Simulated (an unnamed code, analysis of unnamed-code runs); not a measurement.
## TaAlO4 (C2/m), nudged elastic band: V_O hop (2.5 Å) (q = 0)

How high is the barrier when O changes place in TaAlO4 (C2/m)? The case: V_O hop (2.5 Å), charge 0, in a cell of 48 host atoms with 1 O taken out.

Main program and level: unnamed code; plane-wave PAW DFT, LDA; nudged elastic band between two relaxed defect structures.

### Step 1. The starting structure

The cell holds 47 atoms: 8 Ta, 8 Al and 31 O. Cell: a = 7.420 Å, b = 11.800 Å, c = 12.622 Å, α = 35.2°, β = 95.8°, γ = 78.5°. It derives from TaAlO4 (space group C2/m). Nearest the centre at fractional (0.500, 0.500, 0.500): O30 at 1.26 Å, Ta6 at 1.63 Å, Ta3 at 1.64 Å, O24 at 2.60 Å, O21 at 2.60 Å, O17 at 2.60 Å, O20 at 2.60 Å, Al10 at 2.97 Å.

The cell's shortest repeat is 7.4 Å.

### Step 2. Relaxation of the start point, charge 0

A barrier is counted from a minimum, so both ends are relaxed first. Small random displacements break the symmetry of the ideal sites, so that the defect can distort if it gains by it.

Input file q0.start/input.yaml:

```yaml
crystal:
  lattice:
    - [-1.95138911, 3.74990733, 6.0985647]
    - [10.10038375, 0.0, 6.1005977]
    - [12.05177286, 3.74990733, 0.00203299]
  atoms:
    - { symbol: Ta, position: [0.06302152, 0.16895866, 0.43697848] }
    - { symbol: Ta, position: [0.06302152, 0.16895866, 0.93697848] }
    - { symbol: Ta, position: [0.56302152, 0.66895866, 0.43697848] }
    - { symbol: Ta, position: [0.56302152, 0.66895866, 0.93697848] }
    - { symbol: Ta, position: [0.43697848, 0.33104134, 0.06302152] }
    - { symbol: Ta, position: [0.43697848, 0.33104134, 0.56302152] }
    - { symbol: Ta, position: [0.93697848, 0.83104134, 0.06302152] }
    - { symbol: Ta, position: [0.93697848, 0.83104134, 0.56302152] }
    - { symbol: Al, position: [0.31007227, 0.51089678, 0.18992773] }
    - { symbol: Al, position: [0.31007227, 0.51089678, 0.68992773] }
    - { symbol: Al, position: [0.81007227, 0.01089678, 0.18992773] }
    - { symbol: Al, position: [0.81007227, 0.01089678, 0.68992773] }
    - { symbol: Al, position: [0.18992773, 0.98910322, 0.31007227] }
    - { symbol: Al, position: [0.18992773, 0.98910322, 0.81007227] }
    - { symbol: Al, position: [0.68992773, 0.48910322, 0.31007227] }
    - { symbol: Al, position: [0.68992773, 0.48910322, 0.81007227] }
    - { symbol: O, position: [0.27995597, 0.92200693, 0.22004403] }
    - { symbol: O, position: [0.27995597, 0.92200693, 0.72004403] }
    - { symbol: O, position: [0.77995597, 0.42200693, 0.22004403] }
    - { symbol: O, position: [0.77995597, 0.42200693, 0.72004403] }
    - { symbol: O, position: [0.22004403, 0.57799307, 0.27995597] }
    - { symbol: O, position: [0.22004403, 0.57799307, 0.77995597] }
    - { symbol: O, position: [0.72004403, 0.07799307, 0.27995597] }
    - { symbol: O, position: [0.72004403, 0.07799307, 0.77995597] }
    - { symbol: O, position: [0.40410017, 0.46192015, 0.09589983] }
    - { symbol: O, position: [0.90410017, 0.96192015, 0.09589983] }
    - { symbol: O, position: [0.90410017, 0.96192015, 0.59589983] }
    - { symbol: O, position: [0.09589983, 0.03807985, 0.40410017] }
    - { symbol: O, position: [0.09589983, 0.03807985, 0.90410017] }
    - { symbol: O, position: [0.59589983, 0.53807985, 0.40410017] }
    - { symbol: O, position: [0.59589983, 0.53807985, 0.90410017] }
    - { symbol: O, position: [0.30752488, 0.16616639, 0.19247512] }
    - { symbol: O, position: [0.30752488, 0.16616639, 0.69247512] }
    - { symbol: O, position: [0.80752488, 0.66616639, 0.19247512] }
    - { symbol: O, position: [0.80752488, 0.66616639, 0.69247512] }
    - { symbol: O, position: [0.19247512, 0.33383361, 0.30752488] }
    - { symbol: O, position: [0.19247512, 0.33383361, 0.80752488] }
    - { symbol: O, position: [0.69247512, 0.83383361, 0.30752488] }
    - { symbol: O, position: [0.69247512, 0.83383361, 0.80752488] }
    - { symbol: O, position: [0.06023121, 0.79760417, 0.43976879] }
    - { symbol: O, position: [0.06023121, 0.79760417, 0.93976879] }
    - { symbol: O, position: [0.56023121, 0.29760417, 0.43976879] }
    - { symbol: O, position: [0.56023121, 0.29760417, 0.93976879] }
    - { symbol: O, position: [0.43976879, 0.70239583, 0.06023121] }
    - { symbol: O, position: [0.43976879, 0.70239583, 0.56023121] }
    - { symbol: O, position: [0.93976879, 0.20239583, 0.06023121] }
    - { symbol: O, position: [0.93976879, 0.20239583, 0.56023121] }
basis:
  ecutwfc: 420
  xc_grid: 2
hamiltonian:
  xc: lda
kpoints:
  mp_grid: { grid: [1, 1, 1] }
scf:
  occupations: { method: fixed }
  max_iter: 60
output:
  forces: true
relax:
  f_tol: 0.02
  max_steps: 70
  random_displacement: { amplitude: 0.03, seed: 3758 }
```

On the command line:

```
$ dft run input.yaml --threads 4 --pin off --max-ram 7536MiB --backend cpu --events-out ev --progress --plain --runs-dir out
```

Numbers of over 12 decimals in the logs are rounded to 6 here.

Output:

```text
[... repeated set-up lines and file paths are left out, and long positions are rounded to six places ...]
The last accepted step is kept in <dir> (removed where the run ends without a failure and the disk answers)
Engine: dft, aarch64-unknown-linux-gnu
Pseudopotentials: kind: paw
Pseudopotential: Ta, paw, valence charge 13, recommended cutoff 420 eV (normal), Ta.paw
Pseudopotential: Al, paw, valence charge 3, recommended cutoff 420 eV (normal), Al.paw
Pseudopotential: O, paw, valence charge 6, recommended cutoff 420 eV (normal), O.paw
Functional definition: SPW92
  exchange = slater_x
  correlation = pw_c
Crystal: 47 atoms, lattice volume = 551.255 Å³
Basis set: ecut = 420 eV, 10815 PW (Γ), exchange–correlation on 100×160×180 points (8 copies of the dense FFT grid, shifted against one another)
Bands: 204, of which v1, the nominal top of the filled ones, is band 157 counted from 1 (156 counted from 0)
Symmetry: 1 space group operations
k-points: 1
Non-local potential: Ta, projectors of the file, l = 0: 3, l = 1: 2, l = 2: 2, l = 3: 1
Non-local potential: Al, projectors of the file, l = 0: 2, l = 1: 2, l = 2: 1
Non-local potential: O, projectors of the file, l = 0: 2, l = 1: 2, l = 2: 1
PAW form: soft (Blöchl's): semilocal exchange-correlation on the pseudo side does not see the compensation charge
PAW frozen core: Ta, regenerated for the run's functional, and the local potential with it (the file was generated under x = pbe(κ = 0.804, μ = 0.219515), c = pbe(β = 0.066725))
PAW frozen core: Al, regenerated for the run's functional, and the local potential with it (the file was generated under x = pbe(κ = 0.804, μ = 0.219515), c = pbe(β = 0.066725))
PAW frozen core: O, regenerated for the run's functional, and the local potential with it (the file was generated under x = pbe(κ = 0.804, μ = 0.219515), c = pbe(β = 0.066725))
PAW one-centre angular grid: Ta, 590 points (default); XC on 64 Gauss nodes
PAW one-centre angular grid: Al, 110 points (default); XC on 64 Gauss nodes
PAW one-centre angular grid: O, 110 points (default); XC on 64 Gauss nodes
Initial density: superposition of atomic densities (neutral atoms: chi_scale 0, normalization atom), corrected by the library's trained network
Initial wavefunctions: pseudopotential atomic-orbital guess
Functional: x = slater, c = lda
SCF iter   1: F=—  HF=-98838.416670 eV  |F-HF|=—  |Δ(HF+E_count)|=         —  Δρ=2.04e-2  dr2=2.39e0  ethr=1.77e-3  ⟨swp⟩=5.0  Hψ=656  notcnv=0  defer=45
preconditioner: auto → Resta (q_TF=auto, 2.484 Å⁻¹)  ε∞=4.7  [insulator: Δε(μ)=1.384 eV  Ē_g=12.968 eV  n_scr=128 (ndim 8)  ℏωp=25.0 eV  f_vac=0.093  ε∞_Penn≈4.7]
SCF iter   2: F=—  HF=-98837.892371 eV  |F-HF|=—  |Δ(HF+E_count)|=   5.24e-1  Δρ=7.05e-3  dr2=1.95e-1  ethr=7.60e-4  ⟨swp⟩=2.0  Hψ=327  notcnv=0  defer=45
SCF iter   3: F=—  HF=-98837.849465 eV  |F-HF|=—  |Δ(HF+E_count)|=   4.29e-2  Δρ=2.73e-3  dr2=4.43e-2  ethr=6.20e-5  ⟨swp⟩=2.0  Hψ=266  notcnv=0  defer=43
automatic band count: iteration 3 solves 202 bands in place of 204: the levels show a gap, and the empty bands left out lie too high to hold charge; the band table lists the bands solved (type scf.n_extra_bands for more)
SCF iter   4: F=—  HF=-98837.838099 eV  |F-HF|=—  |Δ(HF+E_count)|=   1.14e-2  Δρ=1.59e-3  dr2=1.42e-2  ethr=1.41e-5  ⟨swp⟩=3.0  Hψ=266  notcnv=0  defer=43
SCF iter   5: F=—  HF=-98837.834727 eV  |F-HF|=—  |Δ(HF+E_count)|=   3.37e-3  Δρ=3.04e-4  dr2=7.61e-4  ethr=4.52e-6  ⟨swp⟩=2.0  Hψ=265  notcnv=0  defer=43
SCF iter   6: F=—  HF=-98837.834659 eV  |F-HF|=—  |Δ(HF+E_count)|=   6.82e-5  Δρ=2.14e-4  dr2=2.44e-4  ethr=2.42e-7  ⟨swp⟩=2.0  Hψ=314  notcnv=0  defer=41
SCF iter   7: F=—  HF=-98837.834624 eV  |F-HF|=—  |Δ(HF+E_count)|=   3.54e-5  Δρ=5.81e-5  dr2=2.50e-5  ethr=7.76e-8  ⟨swp⟩=2.0  Hψ=297  notcnv=0  defer=41
SCF iter   8: F=-98837.834625 eV  HF=-98837.834626 eV  |F-HF|=1.56e-6  |Δ(HF+E_count)|=   2.36e-6  Δρ=2.71e-5  dr2=5.20e-6  ethr=3.18e-9  ⟨swp⟩=5.0  Hψ=626  notcnv=0
SCF 1 converged in 8 iterations: F = -98837.834625 eV  dr2 = 5.20e-6
  greatest PAW one-centre occupation: 1.000 electrons in one spin orbital (limit 2), on the Ta atom at site 7 (counted from 0), in its partial waves of l = 0
relax step   1: F+E_penalty+E_count = -98837.83462462 eV  Δ(F+E_penalty+E_count) = +0.000e0 eV  max|allowed force component| = 1.925e0 eV/Å  Δτ_max = 0.0000 Å  (8 SCF iters, dr2 threshold 1.00e-5 eV, accepted)
[... the SCF cycles and remarks between the steps are left out from here to the last step ...]
relax step   2: F+E_penalty+E_count = -98838.29466703 eV  Δ(F+E_penalty+E_count) = -4.600e-1 eV  max|allowed force component| = 6.988e-1 eV/Å  Δτ_max = 0.0664 Å  (6 SCF iters, dr2 threshold 1.00e-4 eV, accepted)
relax step   3: F+E_penalty+E_count = -98838.40206423 eV  Δ(F+E_penalty+E_count) = -1.074e-1 eV  max|allowed force component| = 2.742e-1 eV/Å  Δτ_max = 0.0855 Å  (6 SCF iters, dr2 threshold 3.05e-5 eV, accepted)
relax step   4: F+E_penalty+E_count = -98838.43255510 eV  Δ(F+E_penalty+E_count) = -3.049e-2 eV  max|allowed force component| = 2.331e-1 eV/Å  Δτ_max = 0.0516 Å  (7 SCF iters, dr2 threshold 9.90e-6 eV, accepted)
relax step   5: F+E_penalty+E_count = -98838.43783204 eV  Δ(F+E_penalty+E_count) = -5.277e-3 eV  max|allowed force component| = 7.947e-2 eV/Å  Δτ_max = 0.0162 Å  (5 SCF iters, dr2 threshold 8.36e-6 eV, accepted)
relax step   6: F+E_penalty+E_count = -98838.43921491 eV  Δ(F+E_penalty+E_count) = -1.383e-3 eV  max|allowed force component| = 1.190e-2 eV/Å  Δτ_max = 0.0055 Å  (6 SCF iters, dr2 threshold 7.34e-7 eV, accepted)
iter 1 solved again at ethr=3.83e-11 eV; its pass at ethr=3.10e-3 eV (dr2=1.20e-7 eV) is discarded
SCF iter   1: F=—  HF=-98838.439215 eV  |F-HF|=—  |Δ(HF+E_count)|=         —  Δρ=4.50e-6  dr2=1.20e-7  ethr=3.83e-11  ⟨swp⟩=1.0  Hψ=428  notcnv=0  defer=36
automatic band count: iteration 1 solves 202 bands in place of 204: the levels show a gap, and the empty bands left out lie too high to hold charge; the band table lists the bands solved (type scf.n_extra_bands for more)
SCF iter   2: F=-98838.439215 eV  HF=-98838.439215 eV  |F-HF|=1.49e-8  |Δ(HF+E_count)|=   1.12e-8  Δρ=2.46e-6  dr2=4.60e-8  ethr=3.18e-11  ⟨swp⟩=3.0  Hψ=613  notcnv=0
SCF 7 converged in 2 iterations: F = -98838.439215 eV  dr2 = 4.60e-8
relax step   7: F+E_penalty+E_count = -98838.43921494 eV  Δ(F+E_penalty+E_count) = -2.686e-8 eV  max|allowed force component| = 1.195e-2 eV/Å  Δτ_max = 0.0000 Å  (2 SCF iters, accepted)
SCF converged after 2 iterations
Free energy (F): -98838.439215 eV
Harris-Foulkes:  -98838.439215 eV  (|F-HF|=1.49e-8)
Internal energy: -98838.439215 eV  (E = F + TS)
E sigma→0 (E₀):  -98838.439215 eV
Fermi energy:    8.897555 eV
--- Per-component energies (eV) ---
  E_band       = -2142.329258
  E_kinetic    = 8568.086073
  E_local      = -21640.915122  (includes V_loc(G=0)·N_el)
  E_nonlocal   = 1795.944008
  E_hartree    = 8017.766195
  E_xc         = -4301.651903
  E_vxc        = -4763.443980  (∫ρ·V_xc dr)
  E_paw        = -73316.178759  (= ΣΔE_a)
  E_vpaw       = -2137.612363  (= ΣTr[D̂ρ^β])
  E_aug_tail   = 0.079641  (compensation charges beyond the density's cutoff)
  E_ewald      = -17967.090869
  E_core_change = 5.521521  (= ΣΔE_core)
  E_smearing   = -0.000000  (= −TS)
  E_closure    = -0.000000  (closes the sum)
  Σ components = -98838.439215   (vs F -98838.439215, Δ=0.00e0)
--- Forces (eV/Å), atoms counted from 1 ---
  atom   1  Ta    -0.00733010     0.00067834    -0.00558475
  atom   2  Ta     0.00714062    -0.00121379     0.01194470
  atom   3  Ta     0.00551340     0.00313828    -0.00256416
  [... 2 atoms left out ...]
  atom   6  Ta    -0.00205980    -0.00023501     0.00018710
  [... 3 atoms left out ...]
  atom  10  Al    -0.00396996    -0.00059751    -0.00281022
  [... 4 atoms left out ...]
  atom  15  Al    -0.00618276     0.00024233    -0.00137943
  [... 1 atom left out ...]
  atom  17  O     -0.00279551     0.00173705     0.00022347
  [... 2 atoms left out ...]
  atom  20  O     -0.00655462    -0.00094593     0.00193310
  atom  21  O     -0.00085266    -0.00107583     0.00138414
  [... 2 atoms left out ...]
  atom  24  O      0.00200674     0.00197648     0.00190017
  [... 5 atoms left out ...]
  atom  30  O     -0.00303113     0.00104454     0.00334711
  [... 14 atoms left out ...]
  atom  45  O      0.00006085    -0.00130793     0.00432581
  [... 2 atoms left out ...]
  max |Σ_I F_I| component: 3.78e-5 eV/Å
--- Relaxed structure (7 steps of the walk, 7 accepted, 0 SCFs on fresh bases) ---
  F+E_penalty+E_count = -98838.43921494 eV   max|allowed force component| = 1.195e-2 eV/Å
  atoms:
    - { symbol: Ta, position: [0.063716, 0.168855, 0.436409] }
    - { symbol: Ta, position: [0.063341, 0.167708, 0.936812] }
    - { symbol: Ta, position: [0.562954, 0.668226, 0.437184] }
    [... 2 atoms left out ...]
    - { symbol: Ta, position: [0.435329, 0.335344, 0.564779] }
    [... 3 atoms left out ...]
    - { symbol: Al, position: [0.314491, 0.506388, 0.685737] }
    [... 4 atoms left out ...]
    - { symbol: Al, position: [0.689405, 0.489347, 0.310651] }
    [... 1 atom left out ...]
    - { symbol: O, position: [0.281178, 0.921675, 0.219121] }
    [... 2 atoms left out ...]
    - { symbol: O, position: [0.781019, 0.421824, 0.719002] }
    - { symbol: O, position: [0.219216, 0.575583, 0.285848] }
    [... 2 atoms left out ...]
    - { symbol: O, position: [0.714264, 0.080530, 0.780858] }
    [... 5 atoms left out ...]
    - { symbol: O, position: [0.592822, 0.535044, 0.407223] }
    [... 14 atoms left out ...]
    - { symbol: O, position: [0.438782, 0.697887, 0.561411] }
    [... 2 atoms left out ...]
```

Run time: 14 s. Hardware: 4 threads of Arm Neoverse V2, shared host; peak memory 0.65 GiB.

Step by step:

| step | energy less that of the first step (eV) | largest force component (eV/Å) |
| --- | --- | --- |
| 1 | 0.0000 | 1.9252 |
| 2 | -0.4600 | 0.6988 |
| 3 | -0.5674 | 0.2742 |
| 4 | -0.5979 | 0.2331 |
| 5 | -0.6032 | 0.0795 |
| 6 | -0.6046 | 0.0119 |
| 7 | -0.6046 | 0.0119 |

The atoms that moved most (Å, from the sites as typed, ahead of the random displacement):

| atom | dx | dy | dz | length |
| --- | --- | --- | --- | --- |
| O33 | 0.115 | 0.000 | 0.016 | 0.116 |
| Al10 | -0.104 | 0.000 | -0.002 | 0.105 |
| Ta6 | 0.068 | 0.000 | 0.015 | 0.070 |
| O21 | 0.048 | 0.018 | -0.021 | 0.056 |
| O24 | 0.048 | -0.019 | -0.021 | 0.056 |
| O38 | -0.046 | 0.000 | -0.005 | 0.046 |
| O45 | -0.029 | 0.000 | -0.035 | 0.046 |
| O30 | 0.013 | 0.000 | -0.039 | 0.041 |

Neighbours of O30 at the end:

| atom | distance (Å) |
| --- | --- |
| Al15 | 1.840 |
| Ta3 | 1.874 |
| Ta6 | 2.187 |
| O42 | 2.520 |
| O34 | 2.690 |
| O21 | 2.771 |
| O24 | 2.771 |
| O44 | 2.880 |
| O47 | 2.880 |
| O38 | 2.893 |

This step gave:

```
free energy                                                                                       : -98838.4392 eV
largest move from the ideal geometry of this structure, a common shift of the far atoms taken out : 0.1213 Å
```

The relaxation gained 0.605 eV and ended with a largest force component of 0.012 eV/Å.

### Step 3. Relaxation of the end point, charge 0

The end point is relaxed in the same cell and settings, so that the two energies compare.

Input file q0.end/input.yaml:

```yaml
crystal:
  lattice:
    - [-1.95138911, 3.74990733, 6.0985647]
    - [10.10038375, 0.0, 6.1005977]
    - [12.05177286, 3.74990733, 0.00203299]
  atoms:
    - { symbol: Ta, position: [0.06302152, 0.16895866, 0.43697848] }
    - { symbol: Ta, position: [0.06302152, 0.16895866, 0.93697848] }
    - { symbol: Ta, position: [0.56302152, 0.66895866, 0.43697848] }
[... 2 atom lines left out ...]
    - { symbol: Ta, position: [0.43697848, 0.33104134, 0.56302152] }
[... 3 atom lines left out ...]
    - { symbol: Al, position: [0.31007227, 0.51089678, 0.68992773] }
[... 4 atom lines left out ...]
    - { symbol: Al, position: [0.68992773, 0.48910322, 0.31007227] }
[... 1 atom line left out ...]
    - { symbol: O, position: [0.27995597, 0.92200693, 0.22004403] }
[... 2 atom lines left out ...]
    - { symbol: O, position: [0.77995597, 0.42200693, 0.72004403] }
    - { symbol: O, position: [0.22004403, 0.57799307, 0.27995597] }
[... 2 atom lines left out ...]
    - { symbol: O, position: [0.72004403, 0.07799307, 0.77995597] }
[... 5 atom lines left out ...]
    - { symbol: O, position: [0.403509, 0.461323, 0.596491] }
[... 2 atom lines left out ...]
    - { symbol: O, position: [0.30752488, 0.16616639, 0.69247512] }
[... 8 atom lines left out ...]
    - { symbol: O, position: [0.56023121, 0.29760417, 0.43976879] }
[... 2 atom lines left out ...]
    - { symbol: O, position: [0.43976879, 0.70239583, 0.56023121] }
[... 1 atom line left out ...]
    - { symbol: O, position: [0.93976879, 0.20239583, 0.56023121] }
basis:
  ecutwfc: 420
  xc_grid: 2
hamiltonian:
  xc: lda
kpoints:
  mp_grid: { grid: [1, 1, 1] }
scf:
  occupations: { method: fixed }
  max_iter: 60
output:
  forces: true
relax:
  f_tol: 0.02
  max_steps: 70
  random_displacement: { amplitude: 0.03, seed: 3758 }
```

Output:

```text
[...]
Crystal: 47 atoms, lattice volume = 551.255 Å³
Basis set: ecut = 420 eV, 10815 PW (Γ), exchange–correlation on 100×160×180 points (8 copies of the dense FFT grid, shifted against one another)
Bands: 204, of which v1, the nominal top of the filled ones, is band 157 counted from 1 (156 counted from 0)
Symmetry: 1 space group operations
k-points: 1
[...]
SCF iter   1: F=—  HF=-98838.455355 eV  |F-HF|=—  |Δ(HF+E_count)|=         —  Δρ=2.07e-2  dr2=2.52e0  ethr=1.77e-3  ⟨swp⟩=6.0  Hψ=745  notcnv=0  defer=45
[...]
SCF iter   8: F=-98837.832081 eV  HF=-98837.832083 eV  |F-HF|=1.84e-6  |Δ(HF+E_count)|=   1.98e-6  Δρ=3.02e-5  dr2=5.99e-6  ethr=3.18e-9  ⟨swp⟩=5.0  Hψ=616  notcnv=0
SCF 1 converged in 8 iterations: F = -98837.832081 eV  dr2 = 5.99e-6
[...]
--- Relaxed structure (7 steps of the walk, 7 accepted, 0 SCFs on fresh bases) ---
  F+E_penalty+E_count = -98838.43920110 eV   max|allowed force component| = 1.467e-2 eV/Å
  atoms:
    - { symbol: Ta, position: [0.062000, 0.170186, 0.435846] }
    - { symbol: Ta, position: [0.063678, 0.168419, 0.936487] }
    - { symbol: Ta, position: [0.564969, 0.664628, 0.435208] }
[...]
- { symbol: Ta, position: [0.437356, 0.331809, 0.562799] }
[...]
- { symbol: Al, position: [0.310876, 0.510823, 0.689262] }
[...]
- { symbol: Al, position: [0.685653, 0.493807, 0.314418] }
    [... 1 atom left out ...]
    - { symbol: O, position: [0.286029, 0.919402, 0.219120] }
[...]
- { symbol: O, position: [0.781048, 0.424402, 0.714129] }
    - { symbol: O, position: [0.219270, 0.578259, 0.280998] }
    [... 2 atoms left out ...]
    - { symbol: O, position: [0.719142, 0.078375, 0.780874] }
    [... 5 atoms left out ...]
    - { symbol: O, position: [0.407409, 0.464995, 0.592745] }
    [... 14 atoms left out ...]
    - { symbol: O, position: [0.437764, 0.698897, 0.562386] }
    [... 2 atoms left out ...]
[key lines of the parts left out:]
SCF converged after 7 iterations
Free energy (F): -98838.439201 eV
Fermi energy:    8.889292 eV
```

It took 16 s on 4 threads; peak memory 0.64 GiB; 57 s of CPU time.

Step by step:

| step | energy less that of the first step (eV) | largest force component (eV/Å) |
| --- | --- | --- |
| 1 | 0.0000 | 2.2944 |
| 2 | -0.4504 | 0.6601 |
| 3 | -0.5394 | 0.4564 |
| 4 | -0.5933 | 0.1602 |
| 5 | -0.6059 | 0.0501 |
| 6 | -0.6069 | 0.0288 |
| 7 | -0.6071 | 0.0147 |

The atoms that moved most (Å, from the sites as typed, ahead of the random displacement):

| atom | dx | dy | dz | length |
| --- | --- | --- | --- | --- |
| O38 | -0.115 | 0.000 | -0.017 | 0.116 |
| Al15 | 0.108 | 0.000 | 0.001 | 0.108 |
| Ta3 | -0.069 | 0.000 | -0.016 | 0.071 |
| O17 | -0.049 | 0.019 | 0.020 | 0.056 |
| O20 | -0.049 | -0.019 | 0.020 | 0.056 |
| O30 | -0.015 | 0.000 | 0.045 | 0.047 |
| O33 | 0.046 | 0.000 | 0.005 | 0.046 |
| O42 | 0.030 | 0.000 | 0.035 | 0.045 |

Neighbours of O30 at the end:

| atom | distance (Å) |
| --- | --- |
| Al10 | 1.841 |
| Ta6 | 1.874 |
| Ta3 | 2.187 |
| O45 | 2.520 |
| O37 | 2.690 |
| O17 | 2.771 |
| O20 | 2.771 |
| O43 | 2.880 |
| O40 | 2.880 |
| O33 | 2.893 |

Read from the output:

| Property | Result |
| --- | --- |
| free energy | -98838.4392 eV |
| largest move from the ideal geometry of this structure, a common shift of the far atoms taken out | 0.1220 Å |

The relaxation gained 0.607 eV and ended with a largest force component of 0.015 eV/Å. The end lies within 1 meV of the start.

(Part 1 of 3 ends here.)

[Logs are printed without paths, hosts, clocks, repeated set-up lines and the standing remarks that a program may print on its own settings, such as how far it seeks lower states.]

[Hosts, paths, dates, database ids (printed as entryN), source tags and the programs' standing remarks are cut or masked in the printed files.]
